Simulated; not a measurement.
# LaVO4 (I4_1/amd): the host for defect calculations, part 2 of 2

Aim: the runs on the perfect crystal LaVO4 (I4_1/amd) that a defect calculation needs first.

Plane-wave PAW DFT, LDA; relaxation of the host's cell and atoms; PAW set soft_1 (the session's first sound run).

So far: The starting structure; Host cell relaxation; Primitive cell on a dense mesh; Self-consistent run.

## Step 5: Defect free supercell relaxed from its symmetric sites

This cell, the one that will hold the defects, is built from the relaxed host. Its coarser k-points can move the atoms a little, so it is relaxed from the symmetric sites, as the reference for the test of stability.

This step: plane-wave PAW DFT, LDA; relaxation of the defect-free supercell from its symmetric sites; PAW set soft_1.

File pristine.symmetric/input.yaml:

```yaml
crystal:
  lattice:
    - [7.3538425017, 0.0, 0.0]
    - [0.0, 7.3538425017, 0.0]
    - [0.0, 0.0, 6.4433375823]
  atoms:
    - { symbol: La, position: [0.0, 0.0, 0.0] }
    - { symbol: La, position: [0.5, 0.5, 0.5] }
    - { symbol: La, position: [0.0, 0.5, 0.25] }
    - { symbol: La, position: [0.5, 0.0, 0.75] }
    - { symbol: V, position: [0.0, 0.5, 0.75] }
    - { symbol: V, position: [0.5, 0.0, 0.25] }
    - { symbol: V, position: [0.0, 0.0, 0.5] }
    - { symbol: V, position: [0.5, 0.5, 0.0] }
    - { symbol: O, position: [0.0, 0.178006548, 0.3318451041] }
    - { symbol: O, position: [0.5, 0.678006548, 0.8318451041] }
    - { symbol: O, position: [0.321993452, 0.0, 0.0818451041] }
    - { symbol: O, position: [0.821993452, 0.5, 0.5818451041] }
    - { symbol: O, position: [0.178006548, 0.5, 0.5818451041] }
    - { symbol: O, position: [0.678006548, 0.0, 0.0818451041] }
    - { symbol: O, position: [0.0, 0.821993452, 0.3318451041] }
    - { symbol: O, position: [0.5, 0.321993452, 0.8318451041] }
    - { symbol: O, position: [0.178006548, 0.0, 0.6681548959] }
    - { symbol: O, position: [0.678006548, 0.5, 0.1681548959] }
    - { symbol: O, position: [0.0, 0.321993452, 0.9181548959] }
    - { symbol: O, position: [0.5, 0.821993452, 0.4181548959] }
    - { symbol: O, position: [0.0, 0.678006548, 0.9181548959] }
    - { symbol: O, position: [0.5, 0.178006548, 0.4181548959] }
    - { symbol: O, position: [0.321993452, 0.5, 0.1681548959] }
    - { symbol: O, position: [0.821993452, 0.0, 0.6681548959] }
basis:
  ecutwfc: 420
  xc_grid: 2
hamiltonian:
  xc: lda
  pseudopotentials: { kind: paw, paw: { folder: soft_1 }, xc_functional: pbe }
kpoints:
  mp_grid: { grid: [1, 1, 1], shift: [0.25, 0.25, 0.25] }
scf:
  occupations: { method: fermi_dirac, width: 0.01 }
  max_iter: 80
output:
  forces: true
relax:
  f_tol: 0.01
  max_steps: 60
  escape_saddle: false
checkpoint:
  write: "../pristine.symmetric.run"
  compress: false
  write_wavefunctions: false
  write_every: 100000
```

The run is started by

```
> dft run input.yaml --threads 8 --pin off --max-ram 15073MiB --backend cpu --events-out ev --progress --plain --runs-dir out
```

Numbers of over 12 decimals in the logs are rounded to 6 here.

Output:

```text
[...]
Crystal: 24 atoms, lattice volume = 348.449 Å³
Basis set: ecut = 420 eV, 6893 PW (Γ), exchange–correlation on 100×100×90 points (8 copies of the dense FFT grid, shifted against one another)
Bands: 120, of which v1, the nominal top of the filled ones, is band 96 counted from 1 (95 counted from 0)
Symmetry: 8 space group operations
k-points: 1
[...]
SCF iter   1: F=—  HF=-44668.706418 eV  |F-HF|=—  |Δ(HF+E_count)|=         —  Δρ=5.03e-2  dr2=1.28e1  ethr=3.10e-3  ⟨swp⟩=6.0  Hψ=397  notcnv=0
[...]
SCF iter   9: F=-44664.455372 eV  HF=-44664.455372 eV  |F-HF|=1.18e-7  |Δ(HF+E_count)|=   2.49e-7  Δρ=9.29e-6  dr2=3.14e-7  ethr=1.30e-9  ⟨swp⟩=4.0  Hψ=386  notcnv=0
SCF 1 converged in 9 iterations: F = -44664.455372 eV  dr2 = 3.14e-7
[...]
relax step   1: F+E_penalty+E_count = -44664.45537221 eV  Δ(F+E_penalty+E_count) = +0.000e0 eV  max|allowed force component| = 5.117e-2 eV/Å  Δτ_max = 0.0000 Å  (9 SCF iters, dr2 threshold 2.50e-6 eV, accepted)
[...]
relax step   2: F+E_penalty+E_count = -44664.45622573 eV  Δ(F+E_penalty+E_count) = -8.535e-4 eV  max|allowed force component| = 2.426e-2 eV/Å  Δτ_max = 0.0141 Å  (7 SCF iters, dr2 threshold 1.64e-7 eV, accepted)
relax step   3: F+E_penalty+E_count = -44664.45654737 eV  Δ(F+E_penalty+E_count) = -3.216e-4 eV  max|allowed force component| = 4.157e-2 eV/Å  Δτ_max = 0.0065 Å  (7 SCF iters, accepted)
relax step   4: F+E_penalty+E_count = -44664.45680688 eV  Δ(F+E_penalty+E_count) = -2.595e-4 eV  max|allowed force component| = 5.798e-3 eV/Å  Δτ_max = 0.0016 Å  (6 SCF iters, dr2 threshold 3.88e-7 eV, accepted)
[...]
SCF iter   2: F=-44664.456807 eV  HF=-44664.456807 eV  |F-HF|=3.58e-8  |Δ(HF+E_count)|=   1.28e-9  Δρ=3.40e-6  dr2=5.04e-8  ethr=3.08e-11  ⟨swp⟩=4.0  Hψ=348  notcnv=0
SCF 5 converged in 2 iterations: F = -44664.456807 eV  dr2 = 5.04e-8
relax step   5: F+E_penalty+E_count = -44664.45680688 eV  Δ(F+E_penalty+E_count) = +1.222e-9 eV  max|allowed force component| = 5.838e-3 eV/Å  Δτ_max = 0.0000 Å  (2 SCF iters, accepted)
SCF converged after 2 iterations
Free energy (F): -44664.456807 eV
[...]
Internal energy: -44664.456807 eV  (E = F + TS)
E sigma→0 (E₀):  -44664.456807 eV
Fermi energy:    7.610257 eV
[...]
--- Forces (eV/Å), atoms counted from 1 ---
  atom   1  La    -0.00583810     0.00583810     0.00000000
  atom   2  La    -0.00583810     0.00583810     0.00000000
  atom   3  La     0.00583810    -0.00583810    -0.00000000
  atom   4  La     0.00583810    -0.00583810    -0.00000000
  atom   5  V      0.00430920    -0.00430920     0.00000000
  atom   6  V      0.00430920    -0.00430920     0.00000000
  atom   7  V     -0.00430920     0.00430920    -0.00000000
  atom   8  V     -0.00430920     0.00430920    -0.00000000
  atom   9  O      0.00298930    -0.00447138    -0.00570630
  atom  10  O      0.00298930    -0.00447138    -0.00570630
  atom  11  O     -0.00536417    -0.00000924     0.00314924
  atom  12  O     -0.00536417    -0.00000924     0.00314924
  atom  13  O     -0.00447138     0.00298930    -0.00570630
  atom  14  O     -0.00447138     0.00298930    -0.00570630
  atom  15  O     -0.00000924    -0.00536417     0.00314924
  atom  16  O     -0.00000924    -0.00536417     0.00314924
  atom  17  O      0.00536417     0.00000924    -0.00314924
  atom  18  O      0.00536417     0.00000924    -0.00314924
  atom  19  O     -0.00298930     0.00447138     0.00570630
  atom  20  O     -0.00298930     0.00447138     0.00570630
  atom  21  O      0.00000924     0.00536417    -0.00314924
  atom  22  O      0.00000924     0.00536417    -0.00314924
  atom  23  O      0.00447138    -0.00298930     0.00570630
  atom  24  O      0.00447138    -0.00298930     0.00570630
  max |Σ_I F_I| component: 6.94e-18 eV/Å
--- Relaxed structure (5 steps of the walk, 5 accepted, 0 SCFs on fresh bases) ---
  F+E_penalty+E_count = -44664.45680688 eV   max|allowed force component| = 5.838e-3 eV/Å
  atoms:
    - { symbol: La, position: [9.253425711301551e-5, -9.253425711301544e-5, 0] }
    - { symbol: La, position: [0.500093, 0.499907, 0.5] }
    - { symbol: La, position: [-9.253425711301539e-5, 0.500093, 0.25] }
    - { symbol: La, position: [0.499907, 9.253425711301556e-5, 0.75] }
    - { symbol: V, position: [-0.000403, 0.500403, 0.75] }
    - { symbol: V, position: [0.499597, 0.000403, 0.25] }
    - { symbol: V, position: [0.000403, -0.000403, 0.5] }
    - { symbol: V, position: [0.500403, 0.499597, 0] }
    - { symbol: O, position: [0.001258, 0.178133, 0.332964] }
    - { symbol: O, position: [0.501258, 0.678133, 0.832964] }
    - { symbol: O, position: [0.322123, 0.001037, 0.080766] }
    - { symbol: O, position: [0.822123, 0.501037, 0.580766] }
    - { symbol: O, position: [0.178133, 0.501258, 0.582964] }
    - { symbol: O, position: [0.678133, 0.001258, 0.082964] }
    - { symbol: O, position: [0.001037, 0.822123, 0.330766] }
    - { symbol: O, position: [0.501037, 0.322123, 0.830766] }
    - { symbol: O, position: [0.177877, -0.001037, 0.669234] }
    - { symbol: O, position: [0.677877, 0.498963, 0.169234] }
    - { symbol: O, position: [-0.001258, 0.321867, 0.917036] }
    - { symbol: O, position: [0.498742, 0.821867, 0.417036] }
    - { symbol: O, position: [-0.001037, 0.677877, 0.919234] }
    - { symbol: O, position: [0.498963, 0.177877, 0.419234] }
    - { symbol: O, position: [0.321867, 0.498742, 0.167036] }
    - { symbol: O, position: [0.821867, -0.001258, 0.667036] }
```

Wall time 2.8 s (8 threads of Arm Neoverse V2, shared host); peak memory 0.59 GiB.

Step by step:

```tsv
step	energy less that of the first step (eV)	largest force component (eV/Å)
1	0.0000	0.0512
2	-0.0009	0.0243
3	-0.0012	0.0416
4	-0.0014	0.0058
5	-0.0014	0.0058
```

The run keeps the 8 symmetry operations that it works with, so distortions that break them were not tested.

The atoms that moved most (Å):

```tsv
atom	dx	dy	dz	length
O13	0.001	0.009	0.007	0.012
O14	0.001	0.009	0.007	0.012
O9	0.009	0.001	0.007	0.012
O23	-0.001	-0.009	-0.007	0.012
O20	-0.009	-0.001	-0.007	0.012
O10	0.009	0.001	0.007	0.012
O24	-0.001	-0.009	-0.007	0.012
O19	-0.009	-0.001	-0.007	0.012
```

Final coordinates:

```
La V O
1.0
     7.35384    0.00000    0.00000
     0.00000    7.35384    0.00000
     0.00000    0.00000    6.44334
La V O
4 4 16
Direct
  0.00009 0.99991 0.00000
  0.50009 0.49991 0.50000
  0.99991 0.50009 0.25000
  0.49991 0.00009 0.75000
  0.99960 0.50040 0.75000
  0.49960 0.00040 0.25000
  0.00040 0.99960 0.50000
  0.50040 0.49960 0.00000
  0.00126 0.17813 0.33296
  0.50126 0.67813 0.83296
  0.32212 0.00104 0.08077
  0.82212 0.50104 0.58077
  0.17813 0.50126 0.58296
  0.67813 0.00126 0.08296
  0.00104 0.82212 0.33077
  0.50104 0.32212 0.83077
  0.17788 0.99896 0.66923
  0.67788 0.49896 0.16923
  0.99874 0.32187 0.91704
  0.49874 0.82187 0.41704
  0.99896 0.67788 0.91923
  0.49896 0.17788 0.41923
  0.32187 0.49874 0.16704
  0.82187 0.99874 0.66704
```

From the first step to the last the energy fell by 0.001 eV, and the largest move was 0.012 Å (O13 and 7 other atoms alike).

## Step 6: Defect free supercell relaxed from displaced atoms

This step: plane-wave PAW DFT, LDA; relaxation of the defect-free supercell from random displacements, a test of the host's stability; PAW set soft_1.

pristine.rattled/input.yaml, as its differences from pristine.symmetric/input.yaml of step 5:

```diff
@@ -45,6 +45,6 @@
   f_tol: 0.01
-  max_steps: 60
-  escape_saddle: false
+  max_steps: 120
+  random_displacement: { amplitude: 0.08, seed: 3775 }
 checkpoint:
-  write: "../pristine.symmetric.run"
+  write: "../pristine.rattled.run"
   compress: false
```

Output:

```text
[...]
Crystal: 24 atoms, lattice volume = 348.449 Å³
Basis set: ecut = 420 eV, 6893 PW (Γ), exchange–correlation on 100×100×90 points (8 copies of the dense FFT grid, shifted against one another)
Bands: 120, of which v1, the nominal top of the filled ones, is band 96 counted from 1 (95 counted from 0)
Symmetry: 1 space group operations
k-points: 1
[...]
SCF iter   1: F=—  HF=-44667.477757 eV  |F-HF|=—  |Δ(HF+E_count)|=         —  Δρ=5.28e-2  dr2=1.45e1  ethr=3.10e-3  ⟨swp⟩=6.0  Hψ=395  notcnv=0
[...]
SCF iter   9: F=-44662.801598 eV  HF=-44662.801599 eV  |F-HF|=1.36e-6  |Δ(HF+E_count)|=   1.38e-6  Δρ=2.76e-5  dr2=2.42e-6  ethr=1.30e-9  ⟨swp⟩=5.0  Hψ=411  notcnv=0
SCF 1 converged in 9 iterations: F = -44662.801598 eV  dr2 = 2.42e-6
[...]
relax step   1: F+E_penalty+E_count = -44662.80159803 eV  Δ(F+E_penalty+E_count) = +0.000e0 eV  max|allowed force component| = 4.065e0 eV/Å  Δτ_max = 0.0000 Å  (9 SCF iters, dr2 threshold 2.50e-6 eV, accepted)
[...]
relax step   2: F+E_penalty+E_count = -44663.90230991 eV  Δ(F+E_penalty+E_count) = -1.101e0 eV  max|allowed force component| = 2.376e0 eV/Å  Δτ_max = 0.1748 Å  (9 SCF iters, dr2 threshold 1.00e-4 eV, accepted)
relax step   3: F+E_penalty+E_count = -44664.42665321 eV  Δ(F+E_penalty+E_count) = -5.243e-1 eV  max|allowed force component| = 4.360e-1 eV/Å  Δτ_max = 0.1486 Å  (8 SCF iters, dr2 threshold 1.00e-4 eV, accepted)
relax step   4: F+E_penalty+E_count = -44664.45389342 eV  Δ(F+E_penalty+E_count) = -2.724e-2 eV  max|allowed force component| = 1.212e-1 eV/Å  Δτ_max = 0.0427 Å  (6 SCF iters, dr2 threshold 1.19e-5 eV, accepted)
relax step   5: F+E_penalty+E_count = -44664.45636665 eV  Δ(F+E_penalty+E_count) = -2.473e-3 eV  max|allowed force component| = 3.724e-2 eV/Å  Δτ_max = 0.0096 Å  (6 SCF iters, dr2 threshold 9.17e-7 eV, accepted)
relax step   6: F+E_penalty+E_count = -44664.45566076 eV  Δ(F+E_penalty+E_count) = +7.059e-4 eV  max|allowed force component| = 6.138e-2 eV/Å  Δτ_max = 0.0139 Å  (8 SCF iters, dr2 threshold 1.07e-7 eV, rejected (line search))
relax step   7: F+E_penalty+E_count = -44664.45682300 eV  Δ(F+E_penalty+E_count) = -4.563e-4 eV  max|allowed force component| = 1.567e-2 eV/Å  Δτ_max = 0.0058 Å  (8 SCF iters, accepted)
relax step   8: F+E_penalty+E_count = -44664.45686689 eV  Δ(F+E_penalty+E_count) = -4.390e-5 eV  max|allowed force component| = 1.277e-2 eV/Å  Δτ_max = 0.0019 Å  (6 SCF iters, accepted)
SCF iter   1: F=—  HF=-44664.457548 eV  |F-HF|=—  |Δ(HF+E_count)|=         —  Δρ=1.39e-4  dr2=3.68e-5  ethr=3.23e-7  ⟨swp⟩=2.0  Hψ=230  notcnv=0  defer=16
[...]
SCF iter   6: F=-44664.456888 eV  HF=-44664.456888 eV  |F-HF|=2.57e-8  |Δ(HF+E_count)|=   2.00e-8  Δρ=3.00e-6  dr2=3.46e-8  ethr=5.21e-11  ⟨swp⟩=4.0  Hψ=331  notcnv=0
SCF 9 converged in 6 iterations: F = -44664.456888 eV  dr2 = 3.46e-8
relax step   9: F+E_penalty+E_count = -44664.45688792 eV  Δ(F+E_penalty+E_count) = -2.103e-5 eV  max|allowed force component| = 6.232e-3 eV/Å  Δτ_max = 0.0013 Å  (6 SCF iters, accepted)
SCF converged after 6 iterations
Free energy (F): -44664.456888 eV
[...]
Internal energy: -44664.456888 eV  (E = F + TS)
E sigma→0 (E₀):  -44664.456888 eV
Fermi energy:    7.610178 eV
[...]
--- Forces (eV/Å), atoms counted from 1 ---
  atom   1  La     0.00031819     0.00169267     0.00074501
  atom   2  La    -0.00181616    -0.00142712    -0.00008174
  atom   3  La    -0.00109188     0.00277444    -0.00095728
  atom   4  La     0.00303727    -0.00119775     0.00071691
  atom   5  V      0.00394705     0.00116703     0.00050518
  atom   6  V      0.00392465     0.00244683    -0.00064981
  atom   7  V     -0.00623301    -0.00245919    -0.00459571
  atom   8  V     -0.00353014     0.00082960     0.00169104
  atom   9  O      0.00071463     0.00062058    -0.00031093
  atom  10  O     -0.00048500     0.00006679    -0.00045604
  atom  11  O     -0.00173341    -0.00077843    -0.00069222
  atom  12  O     -0.00250032    -0.00011608    -0.00228751
  atom  13  O     -0.00193900    -0.00008327     0.00244272
  atom  14  O     -0.00185484    -0.00038219     0.00075757
  atom  15  O      0.00059368     0.00121766     0.00201278
  atom  16  O     -0.00091906    -0.00086896    -0.00079800
  atom  17  O      0.00282638     0.00073265     0.00305618
  atom  18  O      0.00254264     0.00004931     0.00179737
  atom  19  O      0.00017318    -0.00108086     0.00037530
  atom  20  O     -0.00083411    -0.00101165     0.00093752
  atom  21  O      0.00049625    -0.00058810     0.00038917
  atom  22  O     -0.00030791    -0.00124977    -0.00090207
  atom  23  O      0.00218347    -0.00063731    -0.00225938
  atom  24  O      0.00245447     0.00026965    -0.00143319
  max |Σ_I F_I| component: 3.30e-5 eV/Å
--- Relaxed structure (9 steps of the walk, 8 accepted, 0 SCFs on fresh bases) ---
  F+E_penalty+E_count = -44664.45688792 eV   max|allowed force component| = 6.232e-3 eV/Å
  atoms:
    - { symbol: La, position: [0.000318, -0.001072, -0.001143] }
    - { symbol: La, position: [0.500899, 0.499726, 0.498835] }
    - { symbol: La, position: [0.000920, 0.498891, 0.248848] }
    - { symbol: La, position: [0.500333, -0.000307, 0.748838] }
    - { symbol: V, position: [0.000430, 0.499410, 0.748835] }
    - { symbol: V, position: [0.499905, 0.000136, 0.248844] }
    - { symbol: V, position: [0.000807, -0.001508, 0.498867] }
    - { symbol: V, position: [0.501329, 0.499218, -0.001165] }
    - { symbol: O, position: [0.001677, 0.176918, 0.331656] }
    - { symbol: O, position: [0.502159, 0.677646, 0.831597] }
    - { symbol: O, position: [0.322339, 0.000620, 0.079760] }
    - { symbol: O, position: [0.822856, 0.499911, 0.579804] }
    - { symbol: O, position: [0.178856, 0.500301, 0.581565] }
    - { symbol: O, position: [0.678336, 0.000965, 0.081624] }
    - { symbol: O, position: [0.001264, 0.820926, 0.329740] }
    - { symbol: O, position: [0.501834, 0.321643, 0.829792] }
    - { symbol: O, position: [0.178389, -0.002051, 0.667876] }
    - { symbol: O, position: [0.678893, 0.498678, 0.167906] }
    - { symbol: O, position: [-0.000399, 0.320993, 0.916086] }
    - { symbol: O, position: [0.499149, 0.821709, 0.416045] }
    - { symbol: O, position: [-0.000135, 0.676998, 0.917871] }
    - { symbol: O, position: [0.499411, 0.177708, 0.417947] }
    - { symbol: O, position: [0.322898, 0.498384, 0.166080] }
    - { symbol: O, position: [0.822378, -0.002270, 0.666121] }
```

The job ended after 7.8 s (8 threads; peak memory 0.59 GiB).

Step by step:

```tsv
step	energy less that of the first step (eV)	largest force component (eV/Å)
1	0.0000	4.0646
2	-1.1007	2.3762
3	-1.6251	0.4360
4	-1.6523	0.1212
5	-1.6548	0.0372
6	-1.6541	0.0614
7	-1.6552	0.0157
8	-1.6553	0.0128
9	-1.6553	0.0062
```

Relaxation step 6 was tried and not accepted.

The atoms that moved most (Å, from the sites as typed, ahead of the random displacement, the mean shift of all atoms taken out):

```tsv
atom	dx	dy	dz	length
O14	-0.002	0.012	0.006	0.014
O24	-0.002	-0.012	-0.006	0.013
O10	0.011	0.002	0.006	0.013
O20	-0.011	0.003	-0.006	0.013
O17	-0.002	-0.010	0.006	0.012
O11	-0.002	0.010	-0.006	0.011
O22	-0.009	0.003	0.006	0.011
O16	0.009	0.002	-0.006	0.011
```

Final coordinates:

```xyz
24
Lattice="7.3538 0.0000 0.0000 0.0000 7.3538 0.0000 0.0000 0.0000 6.4433" Properties=species:S:1:pos:R:3 pbc="T T T"
La    0.0023   -0.0079   -0.0074
La    3.6835    3.6749    3.2142
La    0.0068    3.6688    1.6034
La    3.6794   -0.0023    4.8250
V     0.0032    3.6726    4.8250
V     3.6762    0.0010    1.6034
V     0.0059   -0.0111    3.2144
V     3.6867    3.6712   -0.0075
O     0.0123    1.3010    2.1370
O     3.6928    4.9833    5.3583
O     2.3704    0.0046    0.5139
O     6.0512    3.6763    3.7359
O     1.3153    3.6791    3.7472
O     4.9884    0.0071    0.5259
O     0.0093    6.0370    2.1246
O     3.6904    2.3653    5.3466
O     1.3118   -0.0151    4.3033
O     4.9925    3.6672    1.0819
O    -0.0029    2.3605    5.9027
O     3.6707    6.0427    2.6807
O    -0.0010    4.9785    5.9142
O     3.6726    1.3068    2.6930
O     2.3745    3.6650    1.0701
O     6.0476   -0.0167    4.2920
```

The relaxation ends 69 meV an atom lower than the displaced start, with a largest force component of 0.0062 eV/Å.

## Step 7: Results

| Quantity | Value |
| --- | --- |
| primitive cell vectors, lengths | 6.117, 6.117, 6.117 Å |
| supercell relaxed in its symmetry less the displaced and relaxed one | 0.000 eV |
| energy an atom at one point at (¼, ¼, ¼) less that on the dense mesh | 0.000 eV |

Step 2: First to last step the energy falls by 0.168 eV, across changes of basis; the largest move, 0.006 Å, is that of O5 and 7 other atoms alike. Step 6: The energy fell by 1.655 eV from the randomly displaced start; against the sites as typed, O14 ends farthest off, by 0.01 Å, once the mean shift is taken out. The displaced cell ends within 0.01 eV of the symmetric one relaxed in its symmetry, so no lower structure shows in this supercell. All at zero temperature.

[Logs are printed without paths, hosts, clocks, repeated set-up lines and the standing remarks that a program may print on its own settings, such as how far it seeks lower states.]

[Hosts, paths, dates, database ids (printed as entryN), source tags and the programs' standing remarks are cut or masked in the printed files.]

[Runs of the host that timed out are not shown.]

[For some hosts the program warned that the k-mesh of the response run may be too coarse for force constants and the static dielectric constant; such warnings are not always shown.]
